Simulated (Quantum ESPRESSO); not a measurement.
# How volume moves the moments of MnPd

Wanted: the trend of the moments of MnPd with volume.

Method: PBE; plane waves with GBRV 1.5 PBE potentials, no spin-orbit coupling, in Quantum ESPRESSO 7.5.

### Step 1. The starting structure

The structure is tetragonal, space group P4/mmm (No. 123). The conventional cell has a = 2.877 Å, b = 2.877 Å, c = 3.585 Å, α = 90.00°, β = 90.00°, γ = 90.00°. Mn has 8 Pd at 2.71 Å and 4 Mn at 2.88 Å nearest. Pd has 8 Mn at 2.71 Å and 4 Pd at 2.88 Å nearest. Farther neighbours are not listed.

The cell comes from the Crystallography Open Database.

### Step 2. Volume 0.92, ferro +

All lengths scale alike; the factor is that of the volume. Atoms keep their fractional places. Seeded atoms are those given a starting moment.

pw.in reads:

```
&CONTROL
  calculation = 'scf'
  prefix = 'pwscf'
  outdir = './tmp'
  pseudo_dir = './pseudo'
  disk_io = 'nowf'
  tprnfor = .true.
  tstress = .true.
/
&SYSTEM
  ibrav = 0
  celldm(1) = 8
  nat = 2
  ntyp = 2
  ecutwfc = 40
  ecutrho = 280
  nbnd = 24
  occupations = 'smearing'
  smearing = 'fd'
  degauss = 0.00367493
  nspin = 2
  starting_magnetization(1) = 0.2333
  starting_magnetization(2) = 0
/
&ELECTRONS
  conv_thr = 4d-09
  electron_maxstep = 150
  mixing_beta = 0.3
/
ATOMIC_SPECIES
Mn     54.9380 mn_pbe_v1.5.uspp.F.UPF
Pd    106.4200 pd_pbe_v1.4.uspp.F.UPF
CELL_PARAMETERS alat
   0.6609643223900    0.0000000000000    0.0000000000000
   0.0000000000000    0.6609643223900    0.0000000000000
   0.0000000000000    0.0000000000000    0.8236208188274
ATOMIC_POSITIONS crystal
Mn      0.0000000000    0.0000000000    0.0000000000
Pd      0.5000000000    0.5000000000    0.5000000000
K_POINTS automatic
10 10 10 0 0 0
```

Command:

```
$ OMP_NUM_THREADS=1 mpirun -n 2 pw.x -nk 2 -in pw.in > pw.out
```

The program printed:

```text
Program PWSCF v.7.5 starts

     Message from routine setup:
     using ibrav=0 with symmetry is DISCOURAGED, use correct ibrav instead

     K-points division:     npool     =       2
     Subspace diagonalization in iterative solution of the eigenvalue problem:

     bravais-lattice index     =            0
     lattice parameter (alat)  =       8.0000  a.u.
     unit-cell volume          =     184.2270 (a.u.)^3
     number of atoms/cell      =            2
     number of atomic types    =            2
     number of electrons       =        31.00
     number of Kohn-Sham states=           24
     kinetic-energy cutoff     =      40.0000  Ry
     charge density cutoff     =     280.0000  Ry
     scf convergence threshold =      4.0E-09
     mixing beta               =       0.3000
     number of iterations used =            8  plain     mixing
     Exchange-correlation=  SLA  PW   PBX  PBC
                           (   1   4   3   4   0   0   0)

     celldm(1)=   8.000000  celldm(2)=   0.000000  celldm(3)=   0.000000
     celldm(4)=   0.000000  celldm(5)=   0.000000  celldm(6)=   0.000000

     crystal axes: (cart. coord. in units of alat)
               a(1) = (   0.660964   0.000000   0.000000 )
               a(2) = (   0.000000   0.660964   0.000000 )
               a(3) = (   0.000000   0.000000   0.823621 )

     reciprocal axes: (cart. coord. in units 2 pi/alat)
               b(1) = (  1.512941  0.000000  0.000000 )
               b(2) = (  0.000000  1.512941  0.000000 )
               b(3) = (  0.000000  0.000000  1.214151 )

     PseudoPot. # 1 for Mn read from file:
     mn_pbe_v1.5.uspp.F.UPF
     Pseudo is Ultrasoft + core correction, Zval = 15.0

     PseudoPot. # 2 for Pd read from file:
     pd_pbe_v1.4.uspp.F.UPF
     Pseudo is Ultrasoft + core correction, Zval = 16.0

     atomic species   valence    mass     pseudopotential
     Mn               15.00    54.93800     Mn( 1.00)
     Pd               16.00   106.42000     Pd( 1.00)

     Starting magnetic structure
     atomic species   magnetization
     Mn              0.233
     Pd              0.000

     16 Sym. Ops., with inversion, found

   Cartesian axes

     site n.     atom                  positions (alat units)
         1        Mn     tau(   1) = (   0.0000000   0.0000000   0.0000000  )
         2        Pd     tau(   2) = (   0.3304822   0.3304822   0.4118104  )

     number of k points=   126  Fermi-Dirac smearing, width (Ry)=  0.0037

     Number of k-points >= 100: set verbosity='high' to print them.

     Dense  grid:    14575 G-vectors     FFT dimensions: (  30,  30,  36)

     Smooth grid:     6287 G-vectors     FFT dimensions: (  24,  24,  27)

     Check: negative core charge=   -0.000035
     Generating pointlists ...
     new r_m :   0.2570 (alat units)  2.0556 (a.u.) for type    1
     new r_m :   0.2570 (alat units)  2.0556 (a.u.) for type    2

     Initial potential from superposition of free atoms

     starting charge      29.9999, renormalised to      31.0000

     negative rho (up, down):  4.088E-02 4.098E-02
     Starting wfcs are   25 randomized atomic wfcs

     Self-consistent Calculation

     iteration #  1     ecut=    40.00 Ry     beta= 0.30
     Davidson diagonalization with overlap
     ethr =  1.00E-02,  avg # of iterations =  4.2

     negative rho (up, down):  4.050E-02 4.060E-02

     total energy              =    -409.01312829 Ry
     estimated scf accuracy    <       3.79408402 Ry

     total magnetization       =     2.42 Bohr mag/cell
     absolute magnetization    =     2.58 Bohr mag/cell

     iteration #  2     ecut=    40.00 Ry     beta= 0.30
     Davidson diagonalization with overlap
     ethr =  1.00E-02,  avg # of iterations =  2.0

     negative rho (up, down):  4.110E-02 4.118E-02

     total energy              =    -409.45633296 Ry
     estimated scf accuracy    <       3.33004543 Ry

     total magnetization       =     2.49 Bohr mag/cell
     absolute magnetization    =     2.53 Bohr mag/cell

     [... further iterations left out ...]

     iteration # 12     ecut=    40.00 Ry     beta= 0.30
     Davidson diagonalization with overlap
     ethr =  1.11E-09,  avg # of iterations =  1.7

     negative rho (up, down):  4.223E-02 4.170E-02

     total energy              =    -409.92681187 Ry
     estimated scf accuracy    <       0.00000002 Ry

     total magnetization       =     4.29 Bohr mag/cell
     absolute magnetization    =     4.37 Bohr mag/cell

     iteration # 13     ecut=    40.00 Ry     beta= 0.30
     Davidson diagonalization with overlap
     ethr =  4.98E-11,  avg # of iterations =  1.5

     negative rho (up, down):  4.223E-02 4.170E-02

     Magnetic moment per site  (integrated on atomic sphere of radius R)
     atom   1 (R=0.257)  charge= 13.5074  magn=  3.7666
     atom   2 (R=0.257)  charge= 14.2600  magn=  0.4021

     End of self-consistent calculation

     Number of k-points >= 100: set verbosity='high' to print the bands.

     the Fermi energy is    18.6994 ev

!    total energy              =    -409.92681189 Ry
     estimated scf accuracy    <          3.8E-10 Ry
     smearing contrib. (-TS)   =      -0.00057975 Ry
     internal energy E=F+TS    =    -409.92623214 Ry

     The total energy is F=E-TS. E is the sum of the following terms:
     one-electron contribution =    -133.00895349 Ry
     hartree contribution      =      88.69330136 Ry
     xc contribution           =     -58.17091275 Ry
     ewald contribution        =    -307.43966726 Ry

     total magnetization       =     4.29 Bohr mag/cell
     absolute magnetization    =     4.37 Bohr mag/cell

     convergence has been achieved in  13 iterations

     negative rho (up, down):  4.223E-02 4.170E-02

     Forces acting on atoms (cartesian axes, Ry/au):

     atom    1 type  1   force =     0.00000000    0.00000000    0.00000000
     atom    2 type  2   force =     0.00000000    0.00000000    0.00000000

     Total force =     0.000000     Total SCF correction =     0.000000

     Computing stress (Cartesian axis) and pressure

     negative rho (up, down):  4.223E-02 4.170E-02
          total   stress  (Ry/bohr**3)                   (kbar)     P=      182.33
   0.00133019   0.00000000   0.00000000          195.68        0.00        0.00
   0.00000000   0.00133019   0.00000000            0.00      195.68        0.00
   0.00000000   0.00000000   0.00105808            0.00        0.00      155.65

=------------------------------------------------------------------------------=
   JOB DONE.
=------------------------------------------------------------------------------=
```

Run time: 24 s. Hardware: 2 MPI ranks of AMD EPYC 9R14 (Zen 4), shared host; peak memory 0.24 GiB; 47 s of CPU time.

Spin moment in the atom's sphere by atom:

```tsv
atom	spin moment in the atom's sphere (μB)
Mn1	3.77
Pd2	0.40
```

This step gave:

```yaml
smearing_term_ts: 0.007888 eV
pressure: 18.23 GPa
magnetization: 4.287 μB
absolute_magnetization: 4.374 μB
final_state: ferromagnetic
```

### Step 3. Volume 0.92, antiferro q=(0,1/2,0) +-

The wavevector q is in fractions of the reciprocal vectors of the crystal's primitive cell, as the cells of these inputs are built from it; moments change sign between cells as cos(2π q·R).

pw.in reads:

```
&CONTROL
  calculation = 'scf'
  prefix = 'pwscf'
  outdir = './tmp'
  pseudo_dir = './pseudo'
  disk_io = 'nowf'
  tprnfor = .true.
  tstress = .true.
/
&SYSTEM
  ibrav = 0
  celldm(1) = 8
  nat = 4
  ntyp = 3
  ecutwfc = 40
  ecutrho = 280
  nbnd = 41
  occupations = 'smearing'
  smearing = 'fd'
  degauss = 0.00367493
  nspin = 2
  starting_magnetization(1) = 0.2333
  starting_magnetization(2) = -0.2333
  starting_magnetization(3) = 0
/
&ELECTRONS
  conv_thr = 8d-09
  electron_maxstep = 150
  mixing_beta = 0.3
/
ATOMIC_SPECIES
Mn1    54.9380 mn_pbe_v1.5.uspp.F.UPF
Mn2    54.9380 mn_pbe_v1.5.uspp.F.UPF
Pd    106.4200 pd_pbe_v1.4.uspp.F.UPF
CELL_PARAMETERS alat
   0.6609643223900    0.0000000000000    0.0000000000000
   0.0000000000000    1.3219286447801    0.0000000000000
   0.0000000000000    0.0000000000000    0.8236208188274
ATOMIC_POSITIONS crystal
Mn1     0.0000000000    0.0000000000    0.0000000000
Mn2     0.0000000000    0.5000000000    0.0000000000
Pd      0.5000000000    0.2500000000    0.5000000000
Pd      0.5000000000    0.7500000000    0.5000000000
K_POINTS automatic
10 5 10 0 0 0
```

The program printed:

```text
     [... lines left out ...]
Program PWSCF v.7.5 starts
     [... lines left out ...]
     number of atoms/cell      =            4
     [... lines left out ...]
     number of electrons       =        62.00
     number of Kohn-Sham states=           41
     kinetic-energy cutoff     =      40.0000  Ry
     charge density cutoff     =     280.0000  Ry
     scf convergence threshold =      8.0E-09
     [... lines left out ...]
      8 Sym. Ops., with inversion, found
     [... lines left out ...]
     number of k points=   108  Fermi-Dirac smearing, width (Ry)=  0.0037
     [... lines left out ...]
     iteration # 14     ecut=    40.00 Ry     beta= 0.30
     [... lines left out ...]
     Magnetic moment per site  (integrated on atomic sphere of radius R)
     atom   1 (R=0.257)  charge= 13.5074  magn=  3.6704
     atom   2 (R=0.257)  charge= 13.5074  magn= -3.6704
     atom   3 (R=0.257)  charge= 14.2555  magn=  0.0000
     atom   4 (R=0.257)  charge= 14.2555  magn=  0.0000
     [... lines left out ...]
     the Fermi energy is    18.6704 ev
!    total energy              =    -819.87715256 Ry
     estimated scf accuracy    <          1.4E-09 Ry
     smearing contrib. (-TS)   =      -0.00122410 Ry
     [... lines left out ...]
     total magnetization       =    -0.00 Bohr mag/cell
     absolute magnetization    =     7.92 Bohr mag/cell
     convergence has been achieved in  14 iterations
     [... lines left out ...]
     Total force =     0.000010     Total SCF correction =     0.000042
     [... lines left out ...]
          total   stress  (Ry/bohr**3)                   (kbar)     P=      147.05
     [... lines left out ...]
```

The job ended after 90 s (2 MPI ranks; peak memory 0.42 GiB).

Spin moment in the atom's sphere by atom:

```tsv
atom	spin moment in the atom's sphere (μB)
Mn1	3.67
Mn2	-3.67
Pd3	0.00
Pd4	0.00
```

This step gave:

* smearing term TS: 0.01665 eV
* pressure: 14.70 GPa
* magnetization: 0 μB
* absolute magnetization: 7.918 μB
* final state: antiferromagnetic

### Step 4. Volume 0.92, no spin polarisation

pw.in reads:

```
&CONTROL
  calculation = 'scf'
  prefix = 'pwscf'
  outdir = './tmp'
  pseudo_dir = './pseudo'
  disk_io = 'nowf'
  tprnfor = .true.
  tstress = .true.
/
&SYSTEM
  ibrav = 0
  celldm(1) = 8
  nat = 2
  ntyp = 2
  ecutwfc = 40
  ecutrho = 280
  nbnd = 23
  occupations = 'smearing'
  smearing = 'fd'
  degauss = 0.00367493
/
&ELECTRONS
  conv_thr = 4d-09
  electron_maxstep = 150
  mixing_beta = 0.3
/
ATOMIC_SPECIES
Mn     54.9380 mn_pbe_v1.5.uspp.F.UPF
Pd    106.4200 pd_pbe_v1.4.uspp.F.UPF
CELL_PARAMETERS alat
   0.6609643223900    0.0000000000000    0.0000000000000
   0.0000000000000    0.6609643223900    0.0000000000000
   0.0000000000000    0.0000000000000    0.8236208188274
ATOMIC_POSITIONS crystal
Mn      0.0000000000    0.0000000000    0.0000000000
Pd      0.5000000000    0.5000000000    0.5000000000
K_POINTS automatic
10 10 10 0 0 0
```

The program printed:

```text
     [... lines left out ...]
Program PWSCF v.7.5 starts
     [... lines left out ...]
     number of atoms/cell      =            2
     [... lines left out ...]
     number of electrons       =        31.00
     number of Kohn-Sham states=           23
     kinetic-energy cutoff     =      40.0000  Ry
     charge density cutoff     =     280.0000  Ry
     scf convergence threshold =      4.0E-09
     [... lines left out ...]
     16 Sym. Ops., with inversion, found
     [... lines left out ...]
     number of k points=   126  Fermi-Dirac smearing, width (Ry)=  0.0037
     [... lines left out ...]
     iteration # 12     ecut=    40.00 Ry     beta= 0.30
     [... lines left out ...]
     the Fermi energy is    18.2989 ev
!    total energy              =    -409.85277411 Ry
     estimated scf accuracy    <          1.1E-09 Ry
     smearing contrib. (-TS)   =      -0.00337611 Ry
     [... lines left out ...]
     convergence has been achieved in  12 iterations
     [... lines left out ...]
     Total force =     0.000000     Total SCF correction =     0.000000
     [... lines left out ...]
          total   stress  (Ry/bohr**3)                   (kbar)     P=      -68.11
     [... lines left out ...]
```

The job ended after 12 s (2 MPI ranks; peak memory 0.2 GiB; 23 s of CPU time).

Numbers from this step:

- smearing term TS: 0.04593 eV
- pressure: -6.811 GPa
- final state: non-magnetic (no spin polarisation)

### Step 5. Volume 1.08, ferro +

pw.in: that of step 4 with these lines changed.

```diff
@@ -16,3 +16,3 @@
   ecutrho = 280
-  nbnd = 23
+  nbnd = 24
   occupations = 'smearing'
@@ -20,2 +20,5 @@
   degauss = 0.00367493
+  nspin = 2
+  starting_magnetization(1) = 0.2333
+  starting_magnetization(2) = 0
 /
@@ -30,5 +33,5 @@
 CELL_PARAMETERS alat
-   0.6609643223900    0.0000000000000    0.0000000000000
-   0.0000000000000    0.6609643223900    0.0000000000000
-   0.0000000000000    0.0000000000000    0.8236208188274
+   0.6972523613860    0.0000000000000    0.0000000000000
+   0.0000000000000    0.6972523613860    0.0000000000000
+   0.0000000000000    0.0000000000000    0.8688389696108
 ATOMIC_POSITIONS crystal
```

The program printed:

```text
     [... lines left out ...]
Program PWSCF v.7.5 starts
     [... lines left out ...]
     number of atoms/cell      =            2
     [... lines left out ...]
     number of electrons       =        31.00
     number of Kohn-Sham states=           24
     kinetic-energy cutoff     =      40.0000  Ry
     charge density cutoff     =     280.0000  Ry
     scf convergence threshold =      4.0E-09
     [... lines left out ...]
     16 Sym. Ops., with inversion, found
     [... lines left out ...]
     number of k points=   126  Fermi-Dirac smearing, width (Ry)=  0.0037
     [... lines left out ...]
     iteration # 13     ecut=    40.00 Ry     beta= 0.30
     [... lines left out ...]
     Magnetic moment per site  (integrated on atomic sphere of radius R)
     atom   1 (R=0.271)  charge= 13.5750  magn=  4.0194
     atom   2 (R=0.271)  charge= 14.5129  magn=  0.3200
     [... lines left out ...]
     the Fermi energy is    15.3358 ev
!    total energy              =    -409.93515139 Ry
     estimated scf accuracy    <          5.3E-10 Ry
     smearing contrib. (-TS)   =      -0.00056869 Ry
     [... lines left out ...]
     total magnetization       =     4.43 Bohr mag/cell
     absolute magnetization    =     4.54 Bohr mag/cell
     convergence has been achieved in  13 iterations
     [... lines left out ...]
     Total force =     0.000000     Total SCF correction =     0.000000
     [... lines left out ...]
          total   stress  (Ry/bohr**3)                   (kbar)     P=      -66.09
     [... lines left out ...]
```

Wall time 26 s (2 MPI ranks); peak memory 0.27 GiB; 52 s of CPU time.

This step gave:

```yaml
smearing_term_ts: 0.007737 eV
pressure: -6.609 GPa
magnetization: 4.431 μB
absolute_magnetization: 4.544 μB
final_state: ferromagnetic
largest_moment: 4.019 μB
```

### Step 6. All points

The runs not shown differ from these in the moved quantity alone.

States, by row:

```tsv
volume	ferro +	antiferro q=(0,1/2,0) +-	no spin polarisation
0.92	ferromagnetic	antiferromagnetic	non-magnetic
0.96	ferromagnetic	antiferromagnetic	non-magnetic
1	ferromagnetic	antiferromagnetic	non-magnetic
1.04	ferromagnetic	antiferromagnetic	non-magnetic
1.08	ferromagnetic	antiferromagnetic	non-magnetic
```

Largest site moment against volume:

```tsv
volume (factor)	ferro + (μB)	antiferro q=(0,1/2,0) +- (μB)
0.9200	3.77	3.67
0.9600	3.83	3.77
1.0000	3.89	3.86
1.0400	3.96	3.93
1.0800	4.02	4.00
```

Energy less that of the parallel start against volume; values in meV a seeded atom:

```tsv
volume (factor)	antiferro q=(0,1/2,0) +-	no spin polarisation
0.9200	-160	1007
0.9600	-137	1186
1.0000	-121	1352
1.0400	-108	1506
1.0800	-97.3	1651
```

Energy over the lowest against volume; values in meV an atom:

```tsv
volume (factor)	ferro +	antiferro q=(0,1/2,0) +-	no spin polarisation
0.9200	134	53.9	638
0.9600	82.8	14.1	676
1.0000	60.3	0	736
1.0400	60.1	6.24	813
1.0800	77.2	28.5	902
```

### Step 7. Outcome

- moment, parallel start: 3.77 to 4.02 μB
- states met from these starts: antiferromagnetic and ferromagnetic

**Reading.** The moment of the parallel start goes from 3.77 μB at 0.92 to 4.02 μB at 1.08. The net moment of the cell goes from 4.29 to 4.43 μB. The radius of the spheres follows the nearest distance, so part of the change of the site moments is the spheres'. The largest moment of the start antiferro q=(0,1/2,0) +- lies between 3.67 and 4.00 μB. The start antiferro q=(0,1/2,0) +- lies under the parallel one at every finished point, by 97.3 to 160 meV a seeded atom.

[Logs and program files are shortened in this print: banners, set-up blocks, solver, clock and traceback lines can be left out without a mark of their own.]

[Logs are printed without paths, hosts, clocks, repeated set-up lines and the standing remarks that a program may print on its own settings, such as how far it seeks lower states.]

[Hosts, paths, dates, database ids (printed as entryN), source tags and the programs' standing remarks are cut or masked in the printed files.]

[Where a cell is said to come from a database of computed structures, the database is the Materials Project.]
